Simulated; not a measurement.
# The substitutional impurity I_N in Si3N4 (P6_3/m) at charge −1, part 2 of 2

Aim: the structure, spin and electronic states of I_N in Si3N4 (P6_3/m) with charge −1. The model is a cell of 126 host atoms with 1 N taken out and 1 I put in.

Plane-wave PAW DFT, PBEsol; relaxation and single points of a defect supercell at fixed charge in a uniform background.

So far. Step 2 (Relaxing the atoms, PBEsol): Among the atoms that came to bonding distance: Si101–Si17 2.45 Å (from 2.91); Si59–Si17 2.18 Å (from 2.91).

**3. Single point**

Level of this step: plane-wave PAW DFT, PBEsol; single point of a charged defect supercell on the structure relaxed with PBEsol; PAW set soft_1.

Defect states can disperse in a cell of this size, so the energy is taken again at a 2×2×2 shifted mesh, on the relaxed structure. This run also reports how far each state near the gap is spread, and the spin density at the nuclei.

The sampling is now a 2×2×2 shifted mesh.

File qm1_M1.point/input.yaml:

```yaml
crystal:
  checkpoint: "../qm1_M1.relax.run"
  host: checkpoint
total_charge: -1
basis:
  ecutwfc: 420
  xc_grid: 2
hamiltonian:
  xc: pbesol
  pseudopotentials: { kind: paw, paw: { folder: soft_1 }, xc_functional: pbe }
kpoints:
  mp_grid: { grid: [2, 2, 2], shift: [0.5, 0.5, 0.5] }
magnetization:
  spin_polarized: true
  initial_magnetization: 1
  spin_locking: { lock_magnetization: hard }
scf:
  occupations: { method: fermi_dirac, width: 0.01 }
  max_iter: 100
output:
  forces: true
  eigenvalues: true
  charged_corrections:
    epsilon: [4.29, 4.29, 4.37]
    static_epsilon: [8.29, 8.29, 8.25]
    defect_position: [0.576408, 0.453208, 0.583333]
  eigenstates: { localisation: true }
  populations: true
  efg: {}
checkpoint:
  read: "../qm1_M1.relax.run"
  write: "../qm1_M1.point.run"
  compress: false
  write_wavefunctions: false
  write_every: 100000
```

Started as:

```bash
$ dft run input.yaml --threads 4 --pin off --max-ram 15073MiB --backend cpu --events-out ev --progress --plain --runs-dir out
```

Numbers of over 12 decimals in the logs are rounded to 6 here.

The program printed:

```text
[...]
crystal.checkpoint: the structure is that of <dir>, a `relax` run, at its step 14: its result, under pbesol at a charge of -1 e; 126 atoms read, 0 with a starting moment; crystal.structure_sha256 for this input is
I: output.efg is read without spin–orbit coupling, which moves field gradients at and beside such atoms by some per cent and up to a factor of two; PAW files take it under magnetization.noncollinear and magnetization.spin_orbit
[...]
Crystal: 126 atoms, lattice volume = 1318.628 Å³
Basis set: ecut = 420 eV, 25805 PW (Γ), exchange–correlation on 180×180×120 points (8 copies of the dense FFT grid, shifted against one another)
Bands: 421, of which v1, the nominal top of the filled ones, is band 295 counted from 1 (294 counted from 0)
Symmetry: 1 space group operations
[...]
k-points: 4 of 8 (time reversal used)
[...]
Starting moments: Σ|m| = 1 μB on 126 of 126 sites; this step starts from the density that it was given
[...]
iter 1 solved again at ethr=1.46e-7 eV; its pass at ethr=3.10e-3 eV (dr2=8.62e-4 eV) is discarded
[...]
SCF iter   5: F=-67995.164663 eV  HF=-67995.164663 eV  |F-HF|=2.68e-9  |Δ(HF+E_count)|=   4.21e-8  Δρ=3.57e-7 (↑3.57e-7 ↓3.47e-7)  dr2=7.34e-9  dr2_m=1.05e-10  M=1.000 μB ∫|m|=1.042 μB  ethr=1.09e-11  ⟨swp⟩=3.9  Hψ=7936  notcnv=0
SCF 1 converged in 5 iterations: F = -67995.164663 eV  dr2 = 7.34e-9
[...]
SCF converged after 5 iterations
Magnetization: 1.0000 μB (295.0000 up, 294.0000 down)
Absolute magnetization: 1.0431 μB (∫|ρ↑−ρ↓|, with the PAW one-centre terms)
[...]
Per-site moments (μB) at R_I (Å): [(0.000278895, 0.711894), (7.805729517479975e-5, 0.713839), (4.9736660854344046e-5, 0.714777), [... 123 left out ...]
Free energy (F): -67995.164663 eV
[...]
Internal energy: -67995.164663 eV  (E = F + TS)
E sigma→0 (E₀):  -67995.164663 eV
Fermi energy:    12.058784 (↑ 12.133588, ↓ 11.763502) eV
[...]
--- Forces (eV/Å), atoms counted from 1 ---
  atom   1  Si     0.00209764    -0.00329479    -0.00004410
  atom   2  Si     0.00194594     0.00308512    -0.00332423
  [... 38 atoms left out ...]
  atom  41  N     -0.00586908    -0.00006112    -0.01174137
  [... 14 atoms left out ...]
  atom  56  Si     0.00006953    -0.00786728     0.00371312
  [... 2 atoms left out ...]
  atom  59  Si     0.00425866     0.00495802     0.00130822
  [... 2 atoms left out ...]
  atom  62  N     -0.00492751     0.00055610     0.00095456
  [... 3 atoms left out ...]
  atom  66  N      0.00028294     0.00097239     0.00634657
  [... 14 atoms left out ...]
  atom  81  N      0.00070927    -0.00415927     0.00122500
  [... 1 atom left out ...]
  atom  83  I     -0.00125818    -0.00176771     0.01092248
  [... 17 atoms left out ...]
  atom 101  Si    -0.00214070     0.00048262    -0.00288584
  [... 6 atoms left out ...]
  atom 108  N     -0.00293320     0.00389092     0.00614217
  [... 14 atoms left out ...]
  atom 123  N      0.00656589    -0.00810052    -0.00115071
  [... 3 atoms left out ...]
  max |Σ_I F_I| component: 7.60e-6 eV/Å
--- PAW observables at the nuclei: V_zz in 10²¹ V/m², potentials from the cell's mean, atoms counted from 1 ---
  [... 80 lines on atoms farther from the defect left out ...]
  atom  41  N  V_zz =    +2.805199   η = 0.5717   by run symmetry: allowed
            electrostatic potential = -517.243485 V   contact ρ = 1405.731965 e/Å³   contact ρ_s (e/Å³): all electrons +0.002500, valence +0.003895
  [... 28 lines on atoms farther from the defect left out ...]
  atom  56  Si V_zz =    +6.510794   η = 0.0520   by run symmetry: allowed
[...]
atom  59  Si V_zz =    -6.700038   η = 0.1491   by run symmetry: allowed
[...]
atom  62  N  V_zz =    -3.983361   η = 0.5441   by run symmetry: allowed
[...]
atom  66  N  V_zz =    -4.686717   η = 0.2811   by run symmetry: allowed
[...]
atom  81  N  V_zz =    -4.194069   η = 0.4391   by run symmetry: allowed
[...]
atom  83  I  V_zz =   +24.513330   η = 0.8931   by run symmetry: allowed
[...]
atom 101  Si V_zz =    +1.613819   η = 0.7781   by run symmetry: allowed
[...]
atom 108  N  V_zz =    -4.978015   η = 0.2025   by run symmetry: allowed
[...]
atom 123  N  V_zz =    -4.606945   η = 0.4525   by run symmetry: allowed
[...]
F Makov-Payne    = n/a  (the rows are of the electrons' constant alone; dft place-levels tells what screens the charge)
[...]
--- Band table (eV; the first three rows and the last of 8) ---
[...]
[... further k-points left out ...]
--- Löwdin populations: 126 sites ---
  site symbol       q [e]    m [muB]
     0     Si      2.6491     0.0015
     1     Si      2.6444     0.0003
  [... 38 atoms left out ...]
    40      N      5.9244     0.0025
  [... 14 atoms left out ...]
    55     Si      2.8251     0.0020
  [... 2 atoms left out ...]
    58     Si      3.1804     0.0090
  [... 2 atoms left out ...]
    61      N      5.8977     0.0001
  [... 3 atoms left out ...]
    65      N      5.8985     0.0025
  [... 14 atoms left out ...]
    80      N      5.9110     0.0014
  [... 1 atom left out ...]
    82      I     16.7099     0.0174
  [... 17 atoms left out ...]
   100     Si      3.0405     0.4138
  [... 6 atoms left out ...]
   107      N      5.8948     0.0228
  [... 14 atoms left out ...]
   122      N      5.9100     0.0324
  [... 3 atoms left out ...]
  spilling = 0.014261 (of n_electrons = 589.000000)
```

Wall time 8.2 min (4 threads of Arm Neoverse V1, shared host); peak memory 10 GiB; 30 min of CPU time.

Under PBEsol at a 2×2×2 shifted mesh the largest force component on this structure is 0.01 eV/Å.

States next to the filling edge at the first k-point, on the run's own zero (eigenstates.tsv). The participation number counts the atoms that a state is spread over, of 126; bands count from 0.

| spin | band | energy (eV) | occupation | participation | largest share on | share |
| --- | --- | --- | --- | --- | --- | --- |
| down | 288 | 7.964 | 1.00 | 38.0 | N41 | 0.08 |
| down | 289 | 8.075 | 1.00 | 33.2 | I83 | 0.08 |
| down | 290 | 8.207 | 1.00 | 24.3 | N123 | 0.10 |
| down | 291 | 8.267 | 1.00 | 23.9 | N81 | 0.10 |
| down | 292 | 8.548 | 1.00 | 10.5 | I83 | 0.22 |
| down | 293 | 10.992 | 1.00 | 7.9 | Si59 | 0.28 |
| down | 294 | 12.547 | 0.00 | 15.9 | Si101 | 0.21 |
| down | 295 | 12.709 | 0.00 | 46.4 | Si56 | 0.06 |
| down | 296 | 12.770 | 0.00 | 88.7 | Si52 | 0.03 |
| down | 297 | 12.863 | 0.00 | 81.5 | Si101 | 0.04 |
| down | 298 | 13.029 | 0.00 | 98.6 | Si45 | 0.02 |
| up | 289 | 8.056 | 1.00 | 37.1 | I83 | 0.07 |
| up | 290 | 8.192 | 1.00 | 24.6 | I83 | 0.11 |
| up | 291 | 8.257 | 1.00 | 24.5 | N81 | 0.10 |
| up | 292 | 8.527 | 1.00 | 10.5 | I83 | 0.22 |
| up | 293 | 10.902 | 1.00 | 9.4 | Si59 | 0.24 |
| up | 294 | 11.584 | 1.00 | 8.8 | Si101 | 0.28 |
| up | 295 | 12.680 | 0.00 | 39.2 | Si56 | 0.07 |
| up | 296 | 12.763 | 0.00 | 87.2 | Si52 | 0.03 |
| up | 297 | 12.838 | 0.00 | 71.3 | Si56 | 0.05 |
| up | 298 | 13.005 | 0.00 | 93.0 | Si88 | 0.03 |
| up | 299 | 13.058 | 0.00 | 95.5 | Si44 | 0.03 |

Under PBEsol at the first k-point of a 2×2×2 shifted mesh, the highest filled state is spin up, spread over 9 of 126 atoms, and the lowest empty one, 0.96 eV above it, is spin down, spread over 16 of 126 atoms.

Valence electrons by atom (Löwdin), nearest atoms first, with the excess over far atoms of the same element, which can also hold differences between inequivalent host sites (the log counts sites from 0):

| atom | distance from the centre (Å) | electrons | excess |
| --- | --- | --- | --- |
| I83 | 0.41 | 16.710 | - |
| Si101 | 2.44 | 3.041 | 0.395 |
| Si59 | 2.53 | 3.180 | 0.535 |
| Si56 | 2.54 | 2.825 | 0.180 |
| N108 | 2.93 | 5.895 | -0.016 |
| N41 | 2.93 | 5.924 | 0.013 |
| N66 | 2.94 | 5.898 | -0.013 |
| N81 | 2.96 | 5.911 | 0.000 |

The largest moments in the atoms' spheres: Si101 0.08, N39 0.04, N125 0.04, N24 0.03, N123 0.03, N108 0.02 μB.

Isotropic hyperfine couplings from the contact spin densities (Fermi contact term with core polarisation, no dipolar part), the largest:

| atom | isotope | distance from the centre (Å) | contact spin density (e/Å³) | A (MHz) |
| --- | --- | --- | --- | --- |
| Si101 | 29Si | 2.44 | 3.38 | -444.5 |
| Si98 | 29Si | 3.43 | 1.01 | -133.7 |
| Si54 | 29Si | 3.38 | 0.462 | -60.8 |
| N125 | 14N | 3.05 | 1.22 | 58.5 |
| I83 | 127I | 0.41 | 0.296 | 39.5 |
| N39 | 14N | 4.98 | 0.783 | 37.5 |
| N123 | 14N | 2.98 | 0.732 | 35.0 |
| Si12 | 29Si | 4.47 | 0.264 | -34.7 |
| Si5 | 29Si | 5.47 | 0.218 | -28.7 |
| N24 | 14N | 4.98 | 0.558 | 26.7 |

From the caveats of place-levels on the PBEsol run of this state at a 2×2×2 shifted mesh, each cut to its opening words:

- charge −1 (1 μB): it parts from the run at its places by a charge that spreads by about 1.7 Å along one vector (1.5 Å or more is wide), by the spins about the atoms, where the [...]
- charge −1 (1 μB): the far atoms show a dipole or second moment of the defect's charge, for which the correction takes or leaves out 0.121 eV: further moments aren't read, and [...]
- charge −1 (1 μB): flagged: stability check not made

**4. Results**

| Property | Result |
| --- | --- |
| charge | −1 |
| total moment | 1.00 μB, locked in the input |
| energy gained in the first finished relaxation of this state as set up | 28.57 eV, from the randomly displaced start |
| largest displacement from the ideal sites | 0.81 Å |
| neighbours of I83 | Si 2.47, Si 2.51, Si 2.61, N 2.85, N 2.87, N 2.91, N 2.91, N 2.97 Å |
| correction by place-levels, image charge and alignment (PBEsol) | -0.19 eV |
| move of I83 off its site | 0.41 Å |
| highest filled state at the first k-point | spin up, spread over 9 of 126 atoms |
| lowest empty state at the first k-point | 0.96 eV above it, spin down, spread over 16 of 126 atoms |
| largest contact hyperfine coupling | -445 MHz (29Si, Si101) |

**Reading.** At charge −1 the cell relaxes by 28.57 eV from its start (a figure that depends in part on that start) in its first finished relaxation; after the last one (PBEsol) atoms stand up to 0.81 Å from the ideal sites; at the first k-point the highest filled state is spread over 9 of 126 atoms and the lowest empty one lies 0.96 eV above it. place-levels (PBEsol) holds charge −1 at 1 μB, and puts (0/−1) at 3.93 eV above the valence top, with a gap of 4.19 eV. The energy fell by 28.574 eV from the randomly displaced start; against the sites as typed, Si56 ends farthest off, by 0.81 Å, once the mean shift is taken out. Against a neutral run at the same places, place-levels reads the difference in charge as wide (1.67 Å where it is widest against the cell, wide from 1.51 Å); the carrier so read can be that of either run. What this leaves open: the images are only 8.7 Å apart; PBEsol makes the gap too small and tends to spread out bound carriers; spin–orbit coupling, which can matter with heavy atoms, is left out.

[Logs are printed without paths, hosts, clocks, repeated set-up lines and the standing remarks that a program may print on its own settings, such as how far it seeks lower states.]

[Hosts, paths, dates, database ids (printed as entryN), source tags and the programs' standing remarks are cut or masked in the printed files.]

[A defect's name tells the site on which it was built; relaxed atoms can leave that site.]

[For some hosts the program warned that the k-mesh of the response run may be too coarse for force constants and the static dielectric constant; such warnings are not shown here.]
